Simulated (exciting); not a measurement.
# Electron–core-hole interaction in the Tl L₃ spectrum of TlCl, part 2 of 2

Aim: the Tl L₃ absorption edge of TlCl with the electron–hole interaction treated explicitly, and what each term of the kernel does.

exciting sodium; X-ray absorption, core-level Bethe-Salpeter equation, exchange and statically screened direct term, Tamm-Dancoff, all-electron LAPW+lo PBE.

So far. Step 5 (Independent particles): Maxima (height): 16.2 eV (0.87). Against the singlet run the r.m.s. difference is 29 %. Moving the earlier curve by +3.4 eV leaves 10 %. The highest maximum lies at 16.2 eV (0.87), against 8.8 eV (1.00). Step 6 (Exchange alone): Maxima (height): 16.2 eV (0.87). The spectrum is that of the independent-particle run within 1 %.

The database entry behind the starting cell differs from later determinations by our own check (0.1 to 0.3 % short, probably kX units), so it need not match the best structure at ambient conditions.

## (8) Shipped basis

Changed against the first singlet run: added local orbitals (Ha) from 0.9 to none.

input.xml reads:

```
<input>
  <title>TlCl</title>
  <structure speciespath="." autormt="false" epslat="1.0e-5">
    <crystal>
      <basevect>7.2452099605 0.0000000000 0.0000000000</basevect>
      <basevect>0.0000000000 7.2452099605 0.0000000000</basevect>
      <basevect>0.0000000000 0.0000000000 7.2452099605</basevect>
    </crystal>
    <species speciesfile="Tl.xml" rmt="2.300">
      <atom coord="0.0000000000 0.0000000000 0.0000000000"/>
    </species>
    <species speciesfile="Cl.xml" rmt="2.300">
      <atom coord="0.5000000000 0.5000000000 0.5000000000"/>
    </species>
  </structure>
  <groundstate do="skip" xctype="GGA_PBE" ngridk="4 4 4" rgkmax="7" gmaxvr="14" nempty="8" swidth="0.001" maxscl="100" epsengy="1e-5"/>
  <xs xstype="BSE" ngridk="4 4 4" ngridq="4 4 4" vkloff="0.097 0.273 0.493" rgkmax="7" nempty="25" gqmax="3" lmaxapwwf="5" lmaxemat="3" broad="0.10400" tevout="true">
    <energywindow intv="459.925 461.542" points="439"/>
    <screening screentype="full" nempty="45"/>
    <BSE xas="true" xasspecies="1" xasatom="1" xasedge="L3" bsetype="singlet" nstlxas="1 21"/>
    <qpointset>
      <qpoint>0 0 0</qpoint>
    </qpointset>
    <plan>
      <doonly task="xsgeneigvec"/>
      <doonly task="writepmatxs"/>
      <doonly task="scrgeneigvec"/>
      <doonly task="scrwritepmat"/>
      <doonly task="screen"/>
      <doonly task="scrcoulint"/>
    </plan>
  </xs>
</input>
```

input.xml for the exchange start (cutoff and plan only) reads:

```
  gqmax="2"
  <plan>
    <doonly task="exccoulint"/>
  </plan>
```

The run is started by

```
$ OMP_NUM_THREADS=1 mpirun -n 2 exciting
$ OMP_NUM_THREADS=1 mpirun -n 2 exciting
```

Numbers of over 12 decimals in the logs are rounded to 6 here.

Log:

```text
| EXCITING SODIUM started for task xsgeneigvec ( 301)                          =
One-shot GS runs for BSE calculations
One-shot GS runs for k+qmt/2 grids
Info(xsgeneigvec): Generating eigenvectors for Q-point      1
Info(xsgeneigvec): Generation of eigenvectors finished
| EXCITING SODIUM started for task writepmatxs ( 320)                          =
Info(writepmatxs): Momentum matrix elements finished
| EXCITING SODIUM started for task scrgeneigvec ( 401)                         =
One-shot GS runs for BSE calculations
One-shot GS runs for k+qmt/2 grids
Info(xsgeneigvec): Generating eigenvectors for Q-point      1
Using screening GS parameters.
Info(xsgeneigvec): Generation of eigenvectors finished
| EXCITING SODIUM started for task scrwritepmat ( 420)                         =
Info(writepmatxs): Momentum matrix elements finished
Info(scrwritepmat): Momentum matrix elements for screening finished
| EXCITING SODIUM started for task screen ( 430)                               =
Info(screenlauncher): Calculating screening for unshifted q-grid.
Info(screenlauncher): Number of q points:      10
Info(screenlauncher): lowest (partially)  unoccupied state:     14
Info(screenlauncher): highest (partially) occupied state  :     13
Info(screenlauncher): number of occupied states considered:   13
Info(screenlauncher): number of unoccupied states considered:   46
Info(screenlauncher): Starting loop over q-points
Info(screenlauncher): Screening for unshifted q-grid finished
Info(screenlauncher): Screening finished
| EXCITING SODIUM started for task scrcoulint ( 440)                           =
Info(scrcoulintlauncher): Setting up screened Coulomb interaction matrix W.
Info(scrcoulintlauncher): Using momentum transfer vectors from list :   1 to  1
Info(scrcoulintlauncher): Calculating screened Coulomb interaction matrix W
Info(scrcoulintlauncher): Momentum transfer list index: iqmt=  1
Info(scrcoulintlauncher): Momentum transfer: vqmtl=   0.000   0.000   0.000
Info(scrcoulintlauncher): Calculating RR block of W
Info(scrcoulint): Inspecting occupations...
Info(setranges_modxs): Number of non-reduced k-points:       64
Info(setranges_modxs): Number of states considered:       39
Info(setranges_modxs): Number of (partially) occupied states:       62
Info(setranges_modxs): Highest (partially) occupied states:       13
Info(setranges_modxs): Number of (partially) unoccupied states:       26
Info(setranges_modxs): Lowest (partially) unoccupied states:       14
Info(scrcoulint): Selecting transitions...
Info(select_transitions): Inspecting transitions in the  band interval:
  lowest occupied state:   7
  highest occupied state:  10
  lowest unoccupied state:  14
  highest unoccupied state:  34
  Opening gap with a scissor of:      0.000/H      0.000/eV
Info(select_transitions): Number of participating transitions:    5376
Info(scrcoulint): Size of file SCCLI will be about     0.218697 GB
Info(scrcoulint): Using q-grid
Info(scrcoulint): Number of reduced q-points:     10
Info(scrcoulint): Number of non-reduced q-points:     64
Info(scrcoulint): Calculating W(G1,G2,qr) fourier coefficients
Info(scrcoulint): Calculating W matrix elements
Info(scrcoulintlauncher): Screened coulomb interaction finished for iqmt=   1
| EXCITING SODIUM started for task exccoulint ( 441)                           =
Info(exccoulintlauncher): Setting up exchange interaction matrix V.
Info(exccoulintlauncher): Using momentum transfer vectors from list :   1 to  1
Info(exccoulintlauncher):Calculating exchange interaction matrix V
Info(exccoulintlauncher): Momentum transfer list index: iqmt=  1
Info(exccoulintlauncher): Momentum transfer: vqmtl=   0.000   0.000   0.000
Info(exccoulintlauncher): Calculating RR block of V
Info(exccoulint): Inspecting occupations...
Info(setranges_modxs): Number of non-reduced k-points:       64
Info(setranges_modxs): Number of states considered:       39
Info(setranges_modxs): Number of (partially) occupied states:       62
Info(setranges_modxs): Highest (partially) occupied states:       13
Info(setranges_modxs): Number of (partially) unoccupied states:       26
Info(setranges_modxs): Lowest (partially) unoccupied states:       14
Info(exccoulint): Selecting transitions...
Info(select_transitions): Inspecting transitions in the  band interval:
  lowest occupied state:   7
  highest occupied state:  10
  lowest unoccupied state:  14
  highest unoccupied state:  34
  Opening gap with a scissor of:      0.000/H      0.000/eV
Info(select_transitions): Number of participating transitions:    5376
Info(exccoulint): Size of file EXCLI will be about     0.218697 GB
Abort is in progress...hit ctrl-c again to forcibly terminate
```

It took 10 min on 2 MPI ranks of Arm Neoverse V2, shared host.

The run was cut off at its time limit.

## (9) From independent particles to the full kernel

```csv
level,curve passes 0.15 (eV),highest maximum (eV),its height
IP,0.8,16.2,0.87
RPA,0.8,16.2,0.87
singlet,-1.7,8.8,1.00
```

```csv
E (eV),IP,RPA,singlet
-12.0,0.03,0.03,0.04
-11.0,0.03,0.03,0.04
-10.0,0.03,0.03,0.04
-9.0,0.04,0.04,0.05
-8.0,0.04,0.04,0.05
-7.0,0.04,0.04,0.06
-6.0,0.05,0.05,0.07
-5.0,0.06,0.06,0.08
-4.0,0.06,0.06,0.10
-3.0,0.07,0.07,0.12
-2.0,0.09,0.09,0.14
-1.0,0.11,0.11,0.18
0.0,0.13,0.13,0.23
1.0,0.16,0.16,0.28
2.0,0.19,0.19,0.34
3.0,0.23,0.23,0.41
4.0,0.27,0.27,0.49
5.0,0.32,0.32,0.61
6.0,0.39,0.39,0.74
7.0,0.48,0.48,0.88
8.0,0.59,0.59,0.97
9.0,0.71,0.71,1.00
10.0,0.80,0.80,0.96
11.0,0.84,0.84,0.89
12.0,0.84,0.84,0.84
13.0,0.84,0.84,0.81
14.0,0.84,0.84,0.79
15.0,0.85,0.85,0.77
16.0,0.87,0.87,0.74
17.0,0.86,0.86,0.71
18.0,0.85,0.85,0.68
19.0,0.84,0.84,0.65
20.0,0.82,0.82,0.61
```

## (10) Summary of results

- absorber and edge: Tl L₃, atom 1
- surroundings: 8 Cl at 3.32 Å (cubic, site symmetry m-3m)
- first bright state: 1.19 eV from the Kohn–Sham onset, on this mesh
- highest maximum: 8.8 eV
- cost of the BSE run: 21 min on 2 MPI ranks of Arm Neoverse V2, shared host; the last task ran on as many threads

**Reading.** Is a core exciton bound? No bright one: the first bright state (over 5 % of the brightest) lies at 1.19 eV from the Kohn–Sham onset and at 0.61 eV from the lowest bare transition of its own mesh; weaker or dark states reach down to -0.67 eV. Exchange alone changes the independent-particle spectrum by 0.0 % r.m.s. With 64 k points the binding energies are rough, and fine structure above the first lines is partly noise of the mesh. The kernel cutoff is low for a compact core orbital, so the effect of exchange is a lower bound. The zero comes from the unshifted 4×4×4 ground-state mesh; it is exact only where the band minimum lies on that mesh. The conduction states carry no spin here, so the exchange coupling to the spinor core hole is only partly held. This core level is treated alone, with no coupling to its spin–orbit partner. The Kohn–Sham onset, 12527 eV, is no photon energy (tabulated edge of the element: 12658 eV): the scale needs a rigid shift. No quasiparticle correction widens the gap or stretches the bands. Vibrations and energy-dependent lifetimes are left out. The structure is a published determination, not relaxed.

[Banner, clock and machine lines of the logs are left out without a mark of their own.]

[Logs are printed without paths, hosts, clocks, repeated set-up lines and the standing remarks that a program may print on its own settings, such as how far it seeks lower states.]

[Hosts, paths, dates, database ids (printed as entryN), source tags and the programs' standing remarks are cut or masked in the printed files.]
